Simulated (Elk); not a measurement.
**Fixed-spin-moment curve of MnRh**

Aim: the energy of MnRh as a function of its total spin moment.

Program: Elk 11.2.3 (patched build). Level of theory: LDA (Perdew-Wang); all-electron APW+lo, Dirac cores, scalar-relativistic bands. Results are calculated unless marked as measured.

Report form: the programs' logs are mostly left out.

**1. Set-up**

Symmetry: P4/mmm, No. 123, tetragonal system. The conventional cell has a = 2.779 Å, b = 2.779 Å, c = 3.560 Å, α = 90.00°, β = 90.00°, γ = 90.00°. Mn has 8 Rh at 2.65 Å and 4 Mn at 2.78 Å nearest. Nearest to Rh lie 8 Mn at 2.65 Å and 4 Rh at 2.78 Å. Farther neighbours are not listed.

The settings of this session are not all sound (see the inputs), so it shows what such settings give, not the properties of the crystal.

**2. The free run**

The free run shows where the moment settles by itself and gives the state from which the held runs start.

Moments are seeded by fields in the spheres (the last three columns under atoms), set against the wanted direction and reduced each loop.

elk.in reads:

```
tasks
  0

xctype
  3

rgkmax
  7.0

nempty
  14

swidth
  0.003

reducebf
  0.5

epsengy
  1e-05

maxscl
  120

lmaxi
  2

mixtype
  3

mixsdb
  8

spinpol
  .true.

sppath
  './'

avec
  5.25141595829 0.00000000000 0.00000000000
  0.00000000000 5.25141595829 0.00000000000
  0.00000000000 0.00000000000 6.72742500367

atoms
  2
  'Mn.in'
  1
  0.0000000000 0.0000000000 0.0000000000   0.000000 0.000000 -0.105000
  'Rh.in'
  1
  0.5000000000 0.5000000000 0.5000000000   0.000000 0.000000 0.000000

ngridk
  4 4 4
```

Launch:

```
> OMP_NUM_THREADS=2 elk
```

Run time: 22 s. Hardware: 2 threads of Arm Neoverse V2, shared host; peak memory 0.09 GiB.

Read from the output:

```yaml
density_of_states_at_the_fermi_level: 3.245 states/eV/cell
moment_between_the_spheres: 0.05974 μB
magnetization: 3.032 μB
final_state: ferromagnetic
largest_moment: 2.906 μB
```

After 25 cycles the largest moment stands at 2.91 μB.

**3. Moment fixed at 2.559 μB**

Holding the total moment away from its free value maps the energy around and beyond the minimum.

A uniform field is adjusted until the total moment meets the target; the run goes on from the state before.

elk.in: that of step 2 with these lines changed.

```diff
@@ -1,3 +1,3 @@
 tasks
-  0
+  1
 
@@ -36,2 +36,11 @@
 
+fsmtype
+  1
+
+momfix
+  0.000000 0.000000 2.559000
+
+taufsm
+  0.005
+
 sppath
@@ -48,3 +57,3 @@
   1
-  0.0000000000 0.0000000000 0.0000000000   0.000000 0.000000 -0.105000
+  0.0000000000 0.0000000000 0.0000000000   0.000000 0.000000 -0.000105
   'Rh.in'
```

Launch:

```
> OMP_NUM_THREADS=2 elk
```

The job ended after 61 s (2 threads; peak memory 0.09 GiB).

Read from the output:

```yaml
magnetization: 2.559 μB
```

It lies 6.76 meV a cell above the free run.

**4. Moment fixed at 2.047 μB**

elk.in: that of step 3 with these lines changed.

```diff
@@ -40,3 +40,3 @@
 momfix
-  0.000000 0.000000 2.559000
+  0.000000 0.000000 2.047000
```

Launch:

```
> OMP_NUM_THREADS=2 elk
```

Elapsed: 47 s, on 2 threads; peak memory 0.09 GiB.

Numbers from this step:

| Quantity | Value |
| --- | --- |
| magnetization | 2.047 μB |

It lies 19.8 meV a cell above the free run.

**5. Moment fixed at 4.094 μB**

elk.in: that of step 4 with these lines changed.

```diff
@@ -40,3 +40,3 @@
 momfix
-  0.000000 0.000000 2.047000
+  0.000000 0.000000 4.094000
```

Launch:

```
> OMP_NUM_THREADS=2 elk
```

Run time: 36 s. Hardware: 2 threads; peak memory 0.09 GiB.

This step gave:

- magnetization: 4.094 μB

It lies 133 meV a cell above the free run.

**6. Moment fixed at 0.512 μB**

elk.in: that of step 5 with these lines changed.

```diff
@@ -40,3 +40,3 @@
 momfix
-  0.000000 0.000000 4.094000
+  0.000000 0.000000 0.512000
```

Launch:

```
> OMP_NUM_THREADS=2 elk
```

Run time: 1.9 min. Hardware: 2 threads; peak memory 0.09 GiB.

The run stopped without converging, so none of its numbers is a property of the system.

A smaller mixing step or another start is the usual next try.

After 120 loops the RMS change of the potential stands at 3e-06 Ha, and it does not fall steadily.

**7. Another try**

An input with a fault is tried, to see how the program answers.

elk.in: that of step 2 with these lines changed.

```diff
@@ -22,3 +22,3 @@
 maxscl
-  120
+  60
 
@@ -35,2 +35,6 @@
   .true.
+
+dft+u
+  1 1
+  9 2 0.15 0.03
```

Launch:

```
> OMP_NUM_THREADS=2 elk
```

Wall time 0.01 s (2 threads); peak memory 0.05 GiB.

The input was rejected at the start.

The program's message: “Error(readinput): invalid species number in dft+u block : 9”

The fault put into the input: a U on a species that isn't there.

The first number of the line is the species' place in the list of atoms.

**8. All moments**

In all 9 moments were held (0, 0.512, 1.023, 1.535, 2.047, 2.559, 3.07, 3.582, 4.094 μB), each run going on from a saved state. The curve holds those that converged and the free run; sizes are given without sign.

Table of energy over the lowest by total spin moment:

```csv
total spin moment (μB a cell),energy over the lowest (meV a cell)
1.02,138
1.53,58.7
2.05,19.8
2.56,6.76
3.03,0
3.07,0.188
3.58,31.6
4.09,133
```

The slope dE/dM read from the holding field by total spin moment:

```csv
total spin moment (μB a cell),slope dE/dM read from the holding field (meV/μB)
1.02,-171
1.53,-112
2.05,-45.7
2.56,-17.5
3.07,5.39
3.58,127
4.09,262
```

**9. Results**

```yaml
moment_of_the_free_run: 3.03 μB a cell
moment_of_the_lowest_point: 3.03 μB a cell
```

What this shows: The curve is lowest at 3.03 μB a cell and has risen by 133 meV at 4.09 μB. The mesh is coarse, so moments near whole numbers and kinks in the slope can come from the sampling. 2 of 9 held runs did not converge (0.512, 0 μB), so the curve is unknown there and other minima can't be ruled out. The field's energy is not in the curve.

[Logs and program files are shortened in this print: banners, set-up blocks, solver, clock and traceback lines can be left out without a mark of their own.]

[Logs are printed without paths, hosts, clocks, repeated set-up lines and the standing remarks that a program may print on its own settings, such as how far it seeks lower states.]

[Hosts, paths, dates, database ids (printed as entryN), source tags and the programs' standing remarks are cut or masked in the printed files.]

[Where a cell is said to come from a database of computed structures, the database is the Materials Project.]
